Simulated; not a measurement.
**Charge state −1 of I_N in GaN (P6_3mc)**

Wanted: the geometry of I_N at charge −1 in GaN (P6_3mc), and the states that it brings. We take a cell of 72 host atoms with 1 N taken out and 1 I put in.

Calculated with an electronic-structure code; plane-wave PAW DFT, r2SCAN; relaxation and single points of a defect supercell at fixed charge in a uniform background.

### Step 1. Set-up

The cell holds 72 atoms: 36 Ga, 35 N and 1 I. Its edges and angles: a = 9.550 Å, b = 9.550 Å, c = 10.368 Å, α = 90.0°, β = 90.0°, γ = 120.0°. It derives from GaN (space group P6_3mc). Nearest the centre at fractional (0.556, 0.444, 0.438): I35 at 0.00 Å, Ga26 at 1.95 Å, Ga58 at 1.95 Å, Ga34 at 1.95 Å, Ga33 at 1.95 Å, N28 at 3.18 Å, N32 at 3.18 Å, N60 at 3.18 Å. The cell carries charge −1.

As a file:

```xyz
72
Lattice="9.5498 0.0000 0.0000 -4.7749 8.2704 0.0000 0.0000 0.0000 10.3677" Properties=species:S:1:pos:R:3 pbc="T T T"
Ga    1.5916    0.9189    2.5873
Ga    0.0000    1.8379    5.1792
N     1.5916    0.9189    4.5405
N     0.0000    1.8379    1.9486
Ga    1.5916    0.9189    7.7711
Ga    0.0000    1.8379   10.3630
N     1.5916    0.9189    9.7243
N     0.0000    1.8379    7.1324
Ga    0.0000    3.6757    2.5873
Ga   -1.5916    4.5947    5.1792
N     0.0000    3.6757    4.5405
N    -1.5916    4.5947    1.9486
Ga    0.0000    3.6757    7.7711
Ga   -1.5916    4.5947   10.3630
N     0.0000    3.6757    9.7243
N    -1.5916    4.5947    7.1324
Ga   -1.5916    6.4325    2.5873
Ga   -3.1833    7.3515    5.1792
N    -1.5916    6.4325    4.5405
N    -3.1833    7.3515    1.9486
Ga   -1.5916    6.4325    7.7711
Ga   -3.1833    7.3515   10.3630
N    -1.5916    6.4325    9.7243
N    -3.1833    7.3515    7.1324
Ga    4.7749    0.9189    2.5873
Ga    3.1833    1.8379    5.1792
N     4.7749    0.9189    4.5405
N     3.1833    1.8379    1.9486
Ga    4.7749    0.9189    7.7711
Ga    3.1833    1.8379   10.3630
N     4.7749    0.9189    9.7243
N     3.1833    1.8379    7.1324
Ga    3.1833    3.6757    2.5873
Ga    1.5916    4.5947    5.1792
I     3.1833    3.6757    4.5405
N     1.5916    4.5947    1.9486
Ga    3.1833    3.6757    7.7711
Ga    1.5916    4.5947   10.3630
N     3.1833    3.6757    9.7243
N     1.5916    4.5947    7.1324
Ga    1.5916    6.4325    2.5873
Ga    0.0000    7.3515    5.1792
N     1.5916    6.4325    4.5405
N     0.0000    7.3515    1.9486
Ga    1.5916    6.4325    7.7711
Ga    0.0000    7.3515   10.3630
N     1.5916    6.4325    9.7243
N     0.0000    7.3515    7.1324
Ga    7.9582    0.9189    2.5873
Ga    6.3665    1.8379    5.1792
N     7.9582    0.9189    4.5405
N     6.3665    1.8379    1.9486
Ga    7.9582    0.9189    7.7711
Ga    6.3665    1.8379   10.3630
N     7.9582    0.9189    9.7243
N     6.3665    1.8379    7.1324
Ga    6.3665    3.6757    2.5873
Ga    4.7749    4.5947    5.1792
N     6.3665    3.6757    4.5405
N     4.7749    4.5947    1.9486
Ga    6.3665    3.6757    7.7711
Ga    4.7749    4.5947   10.3630
N     6.3665    3.6757    9.7243
N     4.7749    4.5947    7.1324
Ga    4.7749    6.4325    2.5873
Ga    3.1833    7.3515    5.1792
N     4.7749    6.4325    4.5405
N     3.1833    7.3515    1.9486
Ga    4.7749    6.4325    7.7711
Ga    3.1833    7.3515   10.3630
N     4.7749    6.4325    9.7243
N     3.1833    7.3515    7.1324
```

The host's dielectric constants go in as inputs: (5.83, 5.83, 6.02) for the electrons alone, (10.10, 10.10, 11.19) with the ions, computed on the host (DFPT, PBEsol, on the r2SCAN cell), and a cell off the functional's own equilibrium shifts the ionic part.

The cell's shortest repeat is 9.5 Å.

Spin is on, and the cell's moment is fixed at 1 μB.

### Step 2. Relaxation, r2SCAN

Random displacements of about 0.05 Å break the site symmetry at the start, so that the relaxation can reach a distorted minimum if there is one. Forces are taken at one point at (¼, ¼, ¼). The cell holds 1 electron more than the neutral one, with a uniform background that keeps it neutral on the whole. The electron count is odd, so at least one spin is unpaired; this run locks the moment at 1 μB.

File qm1_M1.relax/input.yaml:

```yaml
crystal:
  lattice:
    - [9.54981763, 0.0, 0.0]
    - [-4.77490882, 8.27038467, 0.0]
    - [0.0, 0.0, 10.36766323]
  atoms:
    - { symbol: Ga, position: [0.22222222, 0.11111111, 0.24955312] }
    - { symbol: Ga, position: [0.11111111, 0.22222222, 0.49955312] }
    - { symbol: "N", position: [0.22222222, 0.11111111, 0.43794688] }
    - { symbol: "N", position: [0.11111111, 0.22222222, 0.18794688] }
    - { symbol: Ga, position: [0.22222222, 0.11111111, 0.74955312] }
    - { symbol: Ga, position: [0.11111111, 0.22222222, 0.99955312] }
    - { symbol: "N", position: [0.22222222, 0.11111111, 0.93794688] }
    - { symbol: "N", position: [0.11111111, 0.22222222, 0.68794688] }
    - { symbol: Ga, position: [0.22222222, 0.44444444, 0.24955312] }
    - { symbol: Ga, position: [0.11111111, 0.55555556, 0.49955312] }
    - { symbol: "N", position: [0.22222222, 0.44444444, 0.43794688] }
    - { symbol: "N", position: [0.11111111, 0.55555556, 0.18794688] }
    - { symbol: Ga, position: [0.22222222, 0.44444444, 0.74955312] }
    - { symbol: Ga, position: [0.11111111, 0.55555556, 0.99955312] }
    - { symbol: "N", position: [0.22222222, 0.44444444, 0.93794688] }
    - { symbol: "N", position: [0.11111111, 0.55555556, 0.68794688] }
    - { symbol: Ga, position: [0.22222222, 0.77777778, 0.24955312] }
    - { symbol: Ga, position: [0.11111111, 0.88888889, 0.49955312] }
    - { symbol: "N", position: [0.22222222, 0.77777778, 0.43794688] }
    - { symbol: "N", position: [0.11111111, 0.88888889, 0.18794688] }
    - { symbol: Ga, position: [0.22222222, 0.77777778, 0.74955312] }
    - { symbol: Ga, position: [0.11111111, 0.88888889, 0.99955312] }
    - { symbol: "N", position: [0.22222222, 0.77777778, 0.93794688] }
    - { symbol: "N", position: [0.11111111, 0.88888889, 0.68794688] }
    - { symbol: Ga, position: [0.55555556, 0.11111111, 0.24955312] }
    - { symbol: Ga, position: [0.44444444, 0.22222222, 0.49955312] }
    - { symbol: "N", position: [0.55555556, 0.11111111, 0.43794688] }
    - { symbol: "N", position: [0.44444444, 0.22222222, 0.18794688] }
    - { symbol: Ga, position: [0.55555556, 0.11111111, 0.74955312] }
    - { symbol: Ga, position: [0.44444444, 0.22222222, 0.99955312] }
    - { symbol: "N", position: [0.55555556, 0.11111111, 0.93794688] }
    - { symbol: "N", position: [0.44444444, 0.22222222, 0.68794688] }
    - { symbol: Ga, position: [0.55555556, 0.44444444, 0.24955312] }
    - { symbol: Ga, position: [0.44444444, 0.55555556, 0.49955312] }
    - { symbol: I, position: [0.55555556, 0.44444444, 0.43794688] }
    - { symbol: "N", position: [0.44444444, 0.55555556, 0.18794688] }
    - { symbol: Ga, position: [0.55555556, 0.44444444, 0.74955312] }
    - { symbol: Ga, position: [0.44444444, 0.55555556, 0.99955312] }
    - { symbol: "N", position: [0.55555556, 0.44444444, 0.93794688] }
    - { symbol: "N", position: [0.44444444, 0.55555556, 0.68794688] }
    - { symbol: Ga, position: [0.55555556, 0.77777778, 0.24955312] }
    - { symbol: Ga, position: [0.44444444, 0.88888889, 0.49955312] }
    - { symbol: "N", position: [0.55555556, 0.77777778, 0.43794688] }
    - { symbol: "N", position: [0.44444444, 0.88888889, 0.18794688] }
    - { symbol: Ga, position: [0.55555556, 0.77777778, 0.74955312] }
    - { symbol: Ga, position: [0.44444444, 0.88888889, 0.99955312] }
    - { symbol: "N", position: [0.55555556, 0.77777778, 0.93794688] }
    - { symbol: "N", position: [0.44444444, 0.88888889, 0.68794688] }
    - { symbol: Ga, position: [0.88888889, 0.11111111, 0.24955312] }
    - { symbol: Ga, position: [0.77777778, 0.22222222, 0.49955312] }
    - { symbol: "N", position: [0.88888889, 0.11111111, 0.43794688] }
    - { symbol: "N", position: [0.77777778, 0.22222222, 0.18794688] }
    - { symbol: Ga, position: [0.88888889, 0.11111111, 0.74955312] }
    - { symbol: Ga, position: [0.77777778, 0.22222222, 0.99955312] }
    - { symbol: "N", position: [0.88888889, 0.11111111, 0.93794688] }
    - { symbol: "N", position: [0.77777778, 0.22222222, 0.68794688] }
    - { symbol: Ga, position: [0.88888889, 0.44444444, 0.24955312] }
    - { symbol: Ga, position: [0.77777778, 0.55555556, 0.49955312] }
    - { symbol: "N", position: [0.88888889, 0.44444444, 0.43794688] }
    - { symbol: "N", position: [0.77777778, 0.55555556, 0.18794688] }
    - { symbol: Ga, position: [0.88888889, 0.44444444, 0.74955312] }
    - { symbol: Ga, position: [0.77777778, 0.55555556, 0.99955312] }
    - { symbol: "N", position: [0.88888889, 0.44444444, 0.93794688] }
    - { symbol: "N", position: [0.77777778, 0.55555556, 0.68794688] }
    - { symbol: Ga, position: [0.88888889, 0.77777778, 0.24955312] }
    - { symbol: Ga, position: [0.77777778, 0.88888889, 0.49955312] }
    - { symbol: "N", position: [0.88888889, 0.77777778, 0.43794688] }
    - { symbol: "N", position: [0.77777778, 0.88888889, 0.18794688] }
    - { symbol: Ga, position: [0.88888889, 0.77777778, 0.74955312] }
    - { symbol: Ga, position: [0.77777778, 0.88888889, 0.99955312] }
    - { symbol: "N", position: [0.88888889, 0.77777778, 0.93794688] }
    - { symbol: "N", position: [0.77777778, 0.88888889, 0.68794688] }
  host:
    repeats: [3, 3, 2]
    atoms:
      - { symbol: Ga, position: [0.66666667, 0.33333333, 0.49910624] }
      - { symbol: Ga, position: [0.33333333, 0.66666667, 0.99910624] }
      - { symbol: "N", position: [0.66666667, 0.33333333, 0.87589376] }
      - { symbol: "N", position: [0.33333333, 0.66666667, 0.37589376] }
total_charge: -1
basis:
  ecutwfc: 500
  xc_grid: 2
hamiltonian:
  xc: r2scan
  pseudopotentials: { kind: paw, paw: { folder: soft_1 } }
kpoints:
  mp_grid: { grid: [1, 1, 1], shift: [0.25, 0.25, 0.25] }
magnetization:
  spin_polarized: true
  initial_magnetization: 1
  spin_locking: { lock_magnetization: hard }
scf:
  occupations: { method: fixed }
  max_iter: 60
output:
  forces: true
  charged_corrections:
    epsilon: [5.83, 5.83, 6.02]
    static_epsilon: [10.1, 10.1, 11.19]
    defect_position: [0.555556, 0.444444, 0.437947]
relax:
  f_tol: 0.02
  max_steps: 80
  random_displacement: { amplitude: 0.05, seed: 5100 }
checkpoint:
  write: "../qm1_M1.relax.run"
  compress: false
  write_wavefunctions: true
  write_every: 100000
```

Started as:

```bash
dft run input.yaml --threads 4 --pin off --max-ram 15073MiB --backend cpu --events-out ev --progress --plain --runs-dir out
```

Numbers of over 12 decimals in the logs are rounded to 6 here.

The log of the run:

```text
[... repeated set-up lines and file paths are left out, and long positions are rounded to six places ...]
Warning: This run holds its total moment fixed (magnetization.spin_locking.lock_magnetization: hard) and mixes its density by anderson or broyden (scf.mixing.algorithm, typed or taken by auto). [...]
Engine: dft, aarch64-unknown-linux-gnu
Pseudopotentials: kind: paw
Pseudopotential: Ga, paw, valence charge 13, recommended cutoff 500 eV (meta_gga), soft_1/Ga.paw
Pseudopotential: N, paw, valence charge 5, recommended cutoff 500 eV (meta_gga), soft_1/N.paw
Pseudopotential: I, paw, valence charge 17, recommended cutoff 500 eV (meta_gga), soft_1/I.paw
Functional definition: r2SCAN
  parameter k0 = 0.174
  parameter k1 = 0.065
  parameter a1 = 4.9479
  exchange = r2scan_x(k0 = k0, k1 = k1, a1 = a1)
  correlation = r2scan_c
Crystal: 72 atoms, lattice volume = 818.845 Å³
Basis set: ecut = 500 eV, 20899 PW (Γ), exchange–correlation on 144×144×160 points (8 copies of the dense FFT grid, shifted against one another)
Bands: 403, of which v1, the nominal top of the filled ones, is band 331 counted from 1 (330 counted from 0)
Symmetry: 1 space group operations
k-points: 1
Non-local potential: Ga, projectors of the file, l = 0: 2, l = 1: 2, l = 2: 3, l = 3: 1
Non-local potential: N, projectors of the file, l = 0: 2, l = 1: 2, l = 2: 1
Non-local potential: I, projectors of the file, l = 0: 2, l = 1: 2, l = 2: 2, l = 3: 1
PAW form: soft (Blöchl's): semilocal exchange-correlation on the pseudo side does not see the compensation charge
PAW frozen core: Ga, regenerated for the run's functional (the file was generated under x = pbe(κ = 0.804, μ = 0.219515), c = pbe(β = 0.066725))
PAW frozen core: N, regenerated for the run's functional (the file was generated under x = pbe(κ = 0.804, μ = 0.219515), c = pbe(β = 0.066725))
PAW frozen core: I, regenerated for the run's functional (the file was generated under x = pbe(κ = 0.804, μ = 0.219515), c = pbe(β = 0.066725))
PAW one-centre angular grid: Ga, 590 points (default); XC on 160 Gauss nodes
PAW one-centre angular grid: N, 302 points (default); XC on 160 Gauss nodes
PAW one-centre angular grid: I, 590 points (default); XC on 160 Gauss nodes
Initial density: superposition of atomic densities (chi_scale 0.1, normalization cell, long waves kept (reshape's long-wave potential 0.17 eV rms))
Starting moments: Σ|m| = 1 μB on 72 of 72 sites
Initial wavefunctions: pseudopotential atomic-orbital guess
Functional: x = r2scan, c = r2scan; τ floored in thin density (d = 2e-4 eV/Å³)
SCF iter   1: F=—  HF=-157469.631787 eV  |F-HF|=—  |Δ(HF+E_count)|=         —  Δρ=5.60e-2 (↑5.45e-2 ↓5.60e-2)  dr2=9.28e1  dr2_τ=2.64e0  dr2_m=2.35e-2  M=1.000 μB ∫|m|=1.036 μB  β_m=1.20  ethr=3.10e-3  ⟨swp⟩=5.0  Hψ=2806  notcnv=0  defer=132
preconditioner: auto → Resta (q_TF=auto, 2.633 Å⁻¹)  ε∞=4.5  [insulator: Δε(μ)=0.139 eV  Ē_g=17.821 eV  n_scr=242 (ndim 8)  ℏωp=33.1 eV  f_vac=0.000  ε∞_Penn≈4.5]
spin=Collinear: Resta preconditioning applied to the charge; magnetization (m = ρ↑ − ρ↓) channel mixes plain (no charge-response kernel on spin).
SCF iter   2: F=—  HF=-157455.514716 eV  |F-HF|=—  |Δ(HF+E_count)|=    1.41e1  Δρ=3.47e-2 (↑3.47e-2 ↓3.44e-2)  dr2=3.03e1  dr2_τ=1.41e-1  dr2_m=1.61e-2  M=1.000 μB ∫|m|=1.116 μB  β_m=1.20  ethr=3.10e-3  ⟨swp⟩=4.0  Hψ=1522  notcnv=0  defer=135  κ⁻¹=1.0e0(r=1)
SCF iter   3: F=—  HF=-157453.641436 eV  |F-HF|=—  |Δ(HF+E_count)|=    1.87e0  Δρ=1.75e-2 (↑1.75e-2 ↓1.72e-2)  dr2=5.86e0  dr2_τ=3.08e-2  dr2_m=1.37e-2  M=1.000 μB ∫|m|=2.004 μB  β_m=1.20  ethr=3.10e-3  ⟨swp⟩=4.0  Hψ=1124  notcnv=0  defer=138  κ⁻¹=7.1e-2(r=2)
SCF iter   4: F=—  HF=-157453.691790 eV  |F-HF|=—  |Δ(HF+E_count)|=   5.04e-2  Δρ=1.12e-2 (↑1.12e-2 ↓1.11e-2)  dr2=2.44e0  dr2_τ=1.61e-2  dr2_m=1.37e-3  M=1.000 μB ∫|m|=2.351 μB  β_m=1.20  ethr=8.87e-4  ⟨swp⟩=3.0  Hψ=1329  notcnv=0  defer=141  κ⁻¹=1.8e-2(r=3)
SCF iter   5: F=—  HF=-157453.650739 eV  |F-HF|=—  |Δ(HF+E_count)|=   4.11e-2  Δρ=2.70e-3 (↑2.50e-3 ↓2.70e-3)  dr2=1.70e-1  dr2_τ=1.66e-3  dr2_m=6.00e-3  M=1.000 μB ∫|m|=2.406 μB  β_m=1.20  ethr=3.69e-4  ⟨swp⟩=4.0  Hψ=1349  notcnv=0  defer=141  κ⁻¹=1.0e-3(r=4)
SCF iter   6: F=—  HF=-157453.705756 eV  |F-HF|=—  |Δ(HF+E_count)|=   5.50e-2  Δρ=1.89e-3 (↑1.89e-3 ↓1.65e-3)  dr2=1.35e-1  dr2_τ=3.90e-4  dr2_m=1.51e-3  M=1.000 μB ∫|m|=2.005 μB  β_m=1.20  ethr=2.58e-5  ⟨swp⟩=4.5  Hψ=1452  notcnv=0  defer=141  κ⁻¹=5.4e-4(r=5)
SCF iter   7: F=—  HF=-157453.710198 eV  |F-HF|=—  |Δ(HF+E_count)|=   4.44e-3  Δρ=1.29e-3 (↑1.22e-3 ↓1.29e-3)  dr2=4.39e-2  dr2_τ=2.29e-4  dr2_m=5.33e-4  M=1.000 μB ∫|m|=1.956 μB  β_m=1.20  ethr=2.04e-5  ⟨swp⟩=4.5  Hψ=1337  notcnv=0  defer=141  κ⁻¹=3.1e-4(r=6)
SCF iter   8: F=—  HF=-157453.727616 eV  |F-HF|=—  |Δ(HF+E_count)|=   1.74e-2  Δρ=8.53e-4 (↑8.53e-4 ↓6.92e-4)  dr2=2.11e-2  dr2_τ=9.17e-5  dr2_m=8.11e-4  M=1.000 μB ∫|m|=2.155 μB  β_m=1.20  ethr=6.64e-6  ⟨swp⟩=4.0  Hψ=1451  notcnv=0  defer=141  κ⁻¹=5.0e-5(r=7)
SCF iter   9: F=—  HF=-157453.730582 eV  |F-HF|=—  |Δ(HF+E_count)|=   2.97e-3  Δρ=6.36e-4 (↑6.36e-4 ↓5.12e-4)  dr2=1.09e-2  dr2_τ=3.72e-5  dr2_m=3.25e-4  M=1.000 μB ∫|m|=2.199 μB  β_m=1.20  ethr=3.19e-6  ⟨swp⟩=3.5  Hψ=1339  notcnv=0  defer=141  κ⁻¹=2.8e-5(r=8)
[...]
relax step  19: F+E_penalty+E_count = -157471.97573370 eV  Δ(F+E_penalty+E_count) = -4.412e-5 eV  max|allowed force component| = 5.001e-3 eV/Å  Δτ_max = 0.0014 Å  (6 SCF iters, accepted)
NSCF: frozen V_eff on 1 k-points
the band table was solved once a step of the walk had ended and its energy, with any forces and stress, was formed, with the checks that follow a solve (3018 applications of the Hamiltonian). They found nothing against the state; [...]
iter 1 solved again at ethr=3.77e-12 eV; its pass at ethr=3.10e-3 eV (dr2=2.49e-8 eV) is discarded
SCF iter   1: F=—  HF=-157471.975734 eV  |F-HF|=—  |Δ(HF+E_count)|=         —  Δρ=1.00e-6 (↑8.92e-7 ↓1.00e-6)  dr2=2.49e-8  dr2_τ=1.04e-10  dr2_m=2.44e-10  M=1.000 μB ∫|m|=1.177 μB  β_m=1.20  ethr=3.77e-12  ⟨swp⟩=2.5  Hψ=2783  notcnv=0
SCF iter   2: F=-157471.975734 eV  HF=-157471.975734 eV  |F-HF|=1.22e-9  |Δ(HF+E_count)|=  2.91e-11  Δρ=6.99e-7 (↑6.99e-7 ↓6.74e-7)  dr2=1.41e-8  dr2_τ=5.03e-11  dr2_m=1.02e-11  M=1.000 μB ∫|m|=1.177 μB  ethr=3.77e-12  ⟨swp⟩=2.0  Hψ=1475  notcnv=0
SCF 20 converged in 2 iterations: F = -157471.975734 eV  dr2 = 1.41e-8
NSCF: frozen V_eff on 1 k-points
the band table was solved once a step of the walk had ended and its energy, with any forces and stress, was formed, with the checks that follow a solve (2279 applications of the Hamiltonian). They found nothing against the state; [...]
SCF converged after 2 iterations
Stability not checked: this state was not tested for a lower state beside it, because the mixer in use, unlike msr1, does not test its closes by its own steps (another_mixer; see scf.mixing.algorithm and scf.lower_state_search)
Magnetization: 1.0000 μB (331.0000 up, 330.0000 down)
Absolute magnetization: 1.1761 μB (∫|ρ↑−ρ↓|, with the PAW one-centre terms)
Spin contamination: 0.0046 ħ² per cell (⟨S²⟩ above its minimum at these occupations)
Per-site moments (μB) at R_I (Å): [(3.07567030134974e-5, 0.779064), (5.522527062082596e-5, 0.776435), (-0.000992907, 0.776435), [... 69 left out ...]
Free energy (F): -157471.975734 eV
Harris-Foulkes:  -157471.975734 eV  (|F-HF|=1.22e-9)
Internal energy: -157471.975734 eV  (E = F + TS)
E sigma→0 (E₀):  -157471.975734 eV
Fermi energy:    12.898397 (↑ 12.898397, ↓ 12.790190) eV
--- Per-component energies (eV) ---
  E_band       = -615.910306
  E_kinetic    = 8745.189800
  E_local      = -51987.976336  (includes V_loc(G=0)·N_el)
  E_nonlocal   = -1827.944802
  E_hartree    = 32935.233587
  E_xc         = -4242.197176
  E_vxc        = -5117.682538  (∫ρ·V_xc dr)
  E_paw        = -81757.488026  (= ΣΔE_a)
  E_vpaw       = -16576.771899  (= ΣTr[D̂ρ^β])
  E_aug_tail   = 0.000389  (compensation charges beyond the density's cutoff)
  E_vtau       = 278.807902  (kinetic-family band-sum trace: ∫τ·v_τ [+ j·A + Jᵃ·Aᵃ] dr)
  E_ewald      = -59312.321141
  E_core_change = -24.472030  (= ΣΔE_core)
  E_smearing   = -0.000000  (= −TS)
  E_closure    = 0.000000  (closes the sum)
  E_deformation_potential = -18.521780  (in the stress; not in F)
  Σ components = -157471.975734   (vs F -157471.975734, Δ=0.00e0)
--- Forces (eV/Å), atoms counted from 1 ---
  atom   1  Ga     0.00010736     0.00025809    -0.00167379
  atom   2  Ga    -0.00209059     0.00043019    -0.00018271
  [... 23 atoms left out ...]
  atom  26  Ga    -0.00095520    -0.00180330    -0.00123532
  [... 1 atom left out ...]
  atom  28  N     -0.00058181    -0.00089432     0.00077102
  [... 3 atoms left out ...]
  atom  32  N     -0.00034603     0.00027259     0.00084484
  atom  33  Ga     0.00002730     0.00030495    -0.00265070
  atom  34  Ga     0.00043169     0.00145766    -0.00120536
  atom  35  I      0.00098993     0.00024263     0.00251478
  atom  36  N     -0.00035963    -0.00020375    -0.00013016
  [... 21 atoms left out ...]
  atom  58  Ga    -0.00012388     0.00028735    -0.00043654
  [... 1 atom left out ...]
  atom  60  N      0.00060554     0.00038037     0.00117885
  [... 3 atoms left out ...]
  atom  64  N     -0.00050658    -0.00039623     0.00050765
  [... 8 atoms left out ...]
  max |Σ_I F_I| component: 2.85e-3 eV/Å
--- Charged-cell corrections in eV (Makov–Payne, q = -1.000 e, ε = [10.100, 10.100, 11.190]) ---
  F (periodic)     = -157471.975734  (uncorrected; the corrections below are reported, never added to it)
  E_corr1          = +0.209877  (monopole, q²α_M/2ε̄L, of the cell on which ε is isotropic)
  F Makov-Payne    = -157471.765857  (F + E_corr1; no measured alignment; for a localised charge, not one spread in a band: unchecked)
  no potential alignment in this run, which stands beside a crystal: run the host's input off dft write-host-input, and read the two finished runs by dft place-levels (neither reads a slab, a wire or a sheet, whose cell leaves a vacuum)
--- Band table (eV) ---
  k-point 0 ↑: bands = ["-36.0603", "-36.0526", "-36.0194", "-36.0083", [... 395 left out ...] "19.1882", "19.2184", "19.3136", "19.3872"]
  k-point 0 ↓: bands = ["-36.0609", "-36.0532", "-36.0203", "-36.0092", [... 395 left out ...] "19.2094", "19.2400", "19.3359", "19.4005"]
--- Relaxed structure (19 steps of the walk, 17 accepted, 0 SCFs on fresh bases) ---
  F+E_penalty+E_count = -157471.97573370 eV   max|allowed force component| = 5.001e-3 eV/Å
  atoms:
    - { symbol: Ga, position: [0.221415, 0.111799, 0.246271] }
    - { symbol: Ga, position: [0.110242, 0.221752, 0.498348] }
    [... 23 atoms left out ...]
    - { symbol: Ga, position: [0.392570, 0.123701, 0.528652] }
    [... 1 atom left out ...]
    - { symbol: N, position: [0.441519, 0.216133, 0.176905] }
    [... 3 atoms left out ...]
    - { symbol: N, position: [0.443301, 0.224051, 0.705120] }
    - { symbol: Ga, position: [0.555979, 0.444009, 0.200294] }
    - { symbol: Ga, position: [0.421735, 0.580939, 0.513971] }
    - { symbol: I, position: [0.560528, 0.430933, 0.443827] }
    - { symbol: N, position: [0.441542, 0.558902, 0.184012] }
    [... 21 atoms left out ...]
    - { symbol: Ga, position: [0.861002, 0.600794, 0.523397] }
    [... 1 atom left out ...]
    - { symbol: N, position: [0.784854, 0.559623, 0.180317] }
    [... 3 atoms left out ...]
    - { symbol: N, position: [0.778368, 0.557700, 0.701297] }
    [... 8 atoms left out ...]
```

Run time: 27 min. Hardware: 4 threads of Arm Neoverse V1, shared host; peak memory 5 GiB.

[end of part 1 of 2]

[Logs are printed without paths, hosts, clocks, repeated set-up lines and the standing remarks that a program may print on its own settings, such as how far it seeks lower states.]

[Hosts, paths, dates, database ids (printed as entryN), source tags and the programs' standing remarks are cut or masked in the printed files.]

[A defect's name tells the site on which it was built; relaxed atoms can leave that site.]

[For some hosts the program warned that the k-mesh of the response run may be too coarse for force constants and the static dielectric constant; such warnings are not shown here.]
